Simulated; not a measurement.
# SiC (Moissanite 3C): convergence and level of theory in optics

How far do the settings move the optical read-outs of SiC (Moissanite 3C)?

Method: DFT, PBE, plane-wave PAW, default files, scalar-relativistic, independent-particle optical response without local fields.

The experiments to compare with:

“Infrared properties of SiC particles” (1999, arxiv:astro-ph/9903031) quotes from earlier work for SiC, 3C (beta, cubic zinc blende) (literature average; scatter up to 0.2): ε∞ (high-frequency dielectric constant) 6.49 [average of published experimental values; polytype label garbled in the row, 3C inferred …].

### 1. Starting point

It takes space group F-43m (No. 216, cubic). Conventional cell: a = 4.358 Å, b = 4.358 Å, c = 4.358 Å, α = 90.00°, β = 90.00°, γ = 90.00°. Nearest to Si lie 4 C at 1.89 Å. C has 4 Si at 1.89 Å nearest. Farther neighbours are not listed.

### 2. Spectrum

The spectrum is a sum over vertical transitions between filled and empty bands at the fixed density, so many empty bands are needed.

File input.yaml:

```yaml
crystal:
  lattice:
    - [0.0, 2.179, 2.179]
    - [2.179, 0.0, 2.179]
    - [2.179, 2.179, 0.0]
  atoms:
    - { symbol: Si, position: [0.0, 0.0, 0.0] }
    - { symbol: C, position: [0.75, 0.75, 0.75] }
kpoints:
  mp_grid: { grid: [9, 9, 9] }
scf:
  occupations: { method: fixed }
hamiltonian:
  xc: pbe
  pseudopotentials: { kind: paw }
output:
  optics:
    e_range: [0, 22]
    de: 0.05
    sigma: 0.2
    nscf_kmesh: { grid: [14, 14, 14] }
    bands: { spectra_wanted_up_to: 22 }
```

On the command line:

```
$ dft run input.yaml --threads 4 --pin off --max-ram 8192MiB --backend cpu --events-out ev --progress --plain --runs-dir out
```

Numbers of over 12 decimals in the logs are rounded to 6 here.

The log of the run:

```text
[...]
Crystal: 2 atoms, lattice volume = 20.692 Å³
Basis set: ecut = 420 eV, 411 PW (Γ)
Bands: 8, of which v1, the nominal top of the filled ones, is band 4 counted from 1 (3 counted from 0)
[...]
Space group: F-43m (ITA 216), of the structure as read, at distance tolerance 2.7e-5 Å
k-points: 35 of 729 (time reversal used)
[...]
preconditioner: auto → none  [insulator: Δε(μ)=1.481 eV  Ē_g=14.040 eV  n_scr=0 (ndim 8)  ℏωp=23.1 eV  f_vac=0.000  ε∞_Penn≈3.7]
[...]
SCF 1 converged in 7 iterations: F = -887.156686 eV  dr2 = 2.83e-13
[...]
SCF converged after 7 iterations
Free energy (F): -887.156686 eV
[...]
Fermi energy:    9.479876 eV
[...]
(head of the table of spectra)
# eps_inf(xx yy zz) = 7.196904 7.196904 7.196904
# eps_inf_bands = all
# eps_inf_summed_bands(xx yy zz) = 7.174722 7.174722 7.174722
# eps_inf_completed(xx yy zz) = 7.196904 7.196904 7.196904
# k_sum = mesh_cells
# eps2_relative_error = 0.0005
# eps_inf_relative_error = 0.0037
# f_sum_n_eff(xx yy zz) = 6.856070 6.856070 6.856070 of n_electrons = 8.000000
# f_sum_n_eff_momentum_only(xx yy zz) = 7.955448 7.955448 7.955448
# n_bands = 17
# n_bands_set_by = photon_energy
# valid_up_to_ev = 29.257173
# evaluated_top_ev = 50.000000
# all_electron_strengths = true
# band_completion = completed
# lanczos_steps = 8
# wanted_up_to_ev = 22.000000
# change_inside_cells = 0.0012 (estimated)
```

Elapsed: 3.3 s, on 4 threads of AMD EPYC 7B13 (Zen 3), shared host; peak memory 0.48 GiB.

This step gave:

```
electronic dielectric constant ε∞, mean over x, y and z (by symmetry where fewer were run) : 7.197
absorption onset, first axis (α over 10⁴ cm⁻¹, or the direct gap if that lies higher)      : 4.545 eV
main peak of Im epsilon, first axis                                                        : 6.834 eV
least direct gap on the mesh                                                               : 4.545 eV
bands summed                                                                               : 17
spectra valid up to                                                                        : 29.26 eV
program's estimate of the k-sum error in Im epsilon                                        : 0.05 %
electrons in the f-sum                                                                     : 6.856
```

The Im ε, any direction has structure finer than the step of the table below, so its rows give means over 1 eV, whole bins alone (the curve runs from 0 to 22 eV). Peaks (eV: height): 6.8: 26.1, 8.2: 15.9.

The Im ε, any direction by photon energy; means over each step:

| photon energy (eV) | Im ε, any direction |
| --- | --- |
| 3 | 0 |
| 4 | 0.0414 |
| 5 | 3.17 |
| 6 | 11.1 |
| 7 | 19.7 |
| 8 | 12.4 |
| 9 | 10.3 |
| 10 | 5.94 |
| 11 | 3.60 |
| 12 | 2.66 |
| 13 | 1.91 |
| 14 | 1.43 |
| 15 | 1.17 |
| 16 | 0.794 |
| 17 | 0.533 |
| 18 | 0.442 |
| 19 | 0.335 |
| 20 | 0.242 |
| 21 | 0.196 |

### 3. Sum at the mesh points, 14×14×14

How good is the plain sum over mesh points?

Changes to input.yaml since step 2:

```diff
@@ -21,2 +21,3 @@
     nscf_kmesh: { grid: [14, 14, 14] }
+    kdotp_interpolation: "off"
     bands: { spectra_wanted_up_to: 22 }
```

The log of the run:

```text
[...]
Crystal: 2 atoms, lattice volume = 20.692 Å³
Basis set: ecut = 420 eV, 411 PW (Γ)
Bands: 8, of which v1, the nominal top of the filled ones, is band 4 counted from 1 (3 counted from 0)
[...]
k-points: 35 of 729 (time reversal used)
[...]
SCF 1 converged in 7 iterations: F = -887.156686 eV  dr2 = 2.83e-13
[...]
SCF converged after 7 iterations
Free energy (F): -887.156686 eV
[...]
Fermi energy:    9.479876 eV
[...]
(head of the table of spectra)
# eps_inf(xx yy zz) = 7.199436 7.199436 7.199436
# eps_inf_bands = all
# eps_inf_summed_bands(xx yy zz) = 7.177254 7.177254 7.177254
# eps_inf_completed(xx yy zz) = 7.199436 7.199436 7.199436
# k_sum = mesh_points (output.optics.kdotp_interpolation: off)
# eps_inf_relative_error = 0.0028
# f_sum_n_eff(xx yy zz) = 6.855705 6.855705 6.855705 of n_electrons = 8.000000
# f_sum_n_eff_momentum_only(xx yy zz) = 7.955723 7.955723 7.955723
# n_bands = 17
# n_bands_set_by = photon_energy
# valid_up_to_ev = 29.894822
# evaluated_top_ev = 50.000000
# all_electron_strengths = true
# band_completion = completed
# lanczos_steps = 8
# wanted_up_to_ev = 22.000000
```

Wall time 2 s (4 threads); peak memory 0.36 GiB.

Numbers from this step:

```
electronic dielectric constant ε∞, mean over x, y and z (by symmetry where fewer were run) : 7.199
spectra valid up to                                                                        : 29.89 eV
```

The sum runs over mesh points 0.18 Å⁻¹ apart with no interpolation, so peaks are partly noise of the mesh and static values carry its error.

The Im ε has structure finer than the step of the table below, so its rows give means over 1 eV, whole bins alone (the curve runs from 0 to 22 eV). Peaks (eV: height): base run 6.8: 26.1, 8.2: 15.9; sum at the mesh points, 14×14×14 6.8: 28.8, 8.3: 19.4.

The runs together. Table of Im ε by photon energy; means over each step:

| photon energy (eV) | base run | sum at the mesh points, 14×14×14 |
| --- | --- | --- |
| 3 | 0 | 0 |
| 4 | 0.0414 | 0.0769 |
| 5 | 3.17 | 3.10 |
| 6 | 11.1 | 11.0 |
| 7 | 19.7 | 19.4 |
| 8 | 12.4 | 13.6 |
| 9 | 10.3 | 9.38 |
| 10 | 5.94 | 6.15 |
| 11 | 3.60 | 3.50 |
| 12 | 2.66 | 2.64 |
| 13 | 1.91 | 1.97 |
| 14 | 1.43 | 1.34 |
| 15 | 1.17 | 1.19 |
| 16 | 0.794 | 0.787 |
| 17 | 0.533 | 0.572 |
| 18 | 0.442 | 0.420 |
| 19 | 0.335 | 0.345 |
| 20 | 0.242 | 0.243 |
| 21 | 0.196 | 0.188 |

ε∞ stays at 7.20 and the least direct gap stays at 4.55 eV, in 62 % of the base run's time.

### 4. Norm-conserving files

Norm-conserving potentials need a higher cutoff and treat the core region otherwise than PAW, so they check the potentials.

This step: DFT, PBE, plane waves, norm-conserving files, scalar-relativistic, independent-particle optical response without local fields.

Changes to input.yaml since step 3:

```diff
@@ -14,3 +14,3 @@
   xc: pbe
-  pseudopotentials: { kind: paw }
+  pseudopotentials: { kind: nc }
 output:
@@ -21,3 +21,2 @@
     nscf_kmesh: { grid: [14, 14, 14] }
-    kdotp_interpolation: "off"
     bands: { spectra_wanted_up_to: 22 }
```

The log of the run:

```text
[...]
Crystal: 2 atoms, lattice volume = 20.692 Å³
Basis set: ecut = 1115.666836 eV, 1807 PW (Γ)
Bands: 8, of which v1, the nominal top of the filled ones, is band 4 counted from 1 (3 counted from 0)
[...]
k-points: 35 of 729 (time reversal used)
[...]
SCF 1 converged in 7 iterations: F = -279.556278 eV  dr2 = 3.08e-9
[...]
SCF converged after 7 iterations
Free energy (F): -279.556278 eV
[...]
Fermi energy:    9.500728 eV
[...]
(head of the table of spectra)
# eps_inf(xx yy zz) = 7.192203 7.192203 7.192203
# eps_inf_bands = all
# eps_inf_summed_bands(xx yy zz) = 7.172357 7.172357 7.172357
# eps_inf_completed(xx yy zz) = 7.192203 7.192203 7.192203
# k_sum = mesh_cells
# eps2_relative_error = 0.0005
# eps_inf_relative_error = 0.0037
# f_sum_n_eff(xx yy zz) = 6.804741 6.804741 6.804741 of n_electrons = 8.000000
# f_sum_n_eff_momentum_only(xx yy zz) = 7.846570 7.846570 7.846570
# n_bands = 17
# n_bands_set_by = photon_energy
# valid_up_to_ev = 29.275167
# evaluated_top_ev = 50.050000
# band_completion = completed
# lanczos_steps = 14
# wanted_up_to_ev = 22.000000
# change_inside_cells = 0.0012 (estimated)
```

Wall time 5.5 s (4 threads); peak memory 0.51 GiB.

This step gave:

```
electronic dielectric constant ε∞, mean over x, y and z (by symmetry where fewer were run) : 7.192
absorption onset, first axis (α over 10⁴ cm⁻¹, or the direct gap if that lies higher)      : 4.542 eV
main peak of Im epsilon, first axis                                                        : 6.827 eV
least direct gap on the mesh                                                               : 4.542 eV
spectra valid up to                                                                        : 29.28 eV
electrons in the f-sum                                                                     : 6.805
```

The runs together. The Im ε by photon energy; read off at these points:

| photon energy (eV) | base run | norm-conserving files |
| --- | --- | --- |
| 4.00 | 4.0e-5 | 4.5e-5 |
| 4.50 | 0.466 | 0.482 |
| 5.00 | 3.15 | 3.17 |
| 5.50 | 6.14 | 6.19 |
| 6.00 | 10.7 | 10.7 |
| 6.50 | 19.1 | 19.4 |
| 6.85 | 26.1 | 26.1 |
| 7.00 | 23.7 | 23.5 |
| 7.50 | 9.38 | 9.35 |
| 8.00 | 12.5 | 12.7 |
| 8.25 | 15.9 | 15.8 |
| 8.50 | 14.4 | 14.3 |
| 9.00 | 9.86 | 9.78 |
| 9.50 | 7.67 | 7.61 |
| 10.00 | 5.87 | 5.82 |
| 10.50 | 4.45 | 4.42 |
| 11.00 | 3.58 | 3.55 |
| 11.50 | 2.82 | 2.79 |
| 12.00 | 2.82 | 2.80 |
| 12.50 | 2.27 | 2.25 |
| 13.00 | 1.93 | 1.91 |
| 13.50 | 1.57 | 1.55 |
| 14.00 | 1.44 | 1.43 |
| 14.50 | 1.32 | 1.31 |
| 15.00 | 1.17 | 1.16 |
| 15.50 | 1.01 | 1.00 |
| 16.00 | 0.778 | 0.774 |
| 16.50 | 0.612 | 0.609 |
| 17.00 | 0.525 | 0.522 |
| 17.50 | 0.479 | 0.478 |
| 18.00 | 0.439 | 0.438 |
| 18.50 | 0.413 | 0.413 |
| 19.00 | 0.331 | 0.331 |
| 19.50 | 0.265 | 0.266 |
| 20.00 | 0.242 | 0.242 |
| 20.50 | 0.221 | 0.220 |
| 21.00 | 0.194 | 0.194 |
| 21.50 | 0.182 | 0.182 |
| 22.00 | 0.216 | 0.214 |

ε∞ hardly moves (7.197 to 7.192), the least direct gap hardly moves (4.545 to 4.542 eV), the onset hardly moves (4.545 to 4.542 eV) and the main peak stays at 6.83 eV, at 1.6 times the base run's time.

### 5. Cost and result

Times are for 4 threads of AMD EPYC 7B13 (Zen 3), shared host. Results by setting:

| no. | run | electronic dielectric constant ε∞, mean over x, y and z (by symmetry where fewer were run) | least direct gap on the mesh (eV) | time | memory (GiB) |
| --- | --- | --- | --- | --- | --- |
| 1 | spectrum | 7.197 | 4.545 | 3.3 s | 0.48 |
| 2 | sum at the mesh points, 14×14×14 (k not converged) | 7.199 | 4.545 | 2 s | 0.36 |
| 3 | norm-conserving files | 7.192 | 4.542 | 5.5 s | 0.51 |

### 6. Results

| Item | Value |
| --- | --- |
| electronic dielectric constant ε∞, mean over x, y and z (by symmetry where fewer were run) (independent particles) | 7.20 |
| absorption onset, first axis (α over 10⁴ cm⁻¹, or the direct gap if that lies higher) | 4.55 eV |
| main peak of Im epsilon, first axis | 6.83 eV |

In words: ε∞ changes by under 1 % in “norm-conserving files” and “sum at the mesh points, 14×14×14”. Lines 0.2 eV wide carry a tail of absorption under the direct gap, past the threshold already at 4.40 eV. Excitons and phonon-assisted transitions are missing, and so are local fields; PBE gaps are as a rule too small, which pulls the onset down and ε∞ up. In the base run ε includes the program's bounded estimate of what the bands above those summed add.

Comparison with the measured values:

| quantity | measured | PBE, no local fields |
| --- | --- | --- |
| ε∞ (mean of the tensor) | 6.49 | 7.20 (+10.9 %) |

Measured values from arxiv:astro-ph/9903031 (1999).

Verdict: The ε∞ is off by +10.9 %: fair agreement. The grades are ours: good and fair within 7 and 18 % for the ε∞. No cell relaxation is part of this session.

[Logs are printed without paths, hosts, clocks, repeated set-up lines and the standing remarks that a program may print on its own settings, such as how far it seeks lower states.]

[Hosts, paths, dates, database ids (printed as entryN), source tags and the programs' standing remarks are cut or masked in the printed files.]
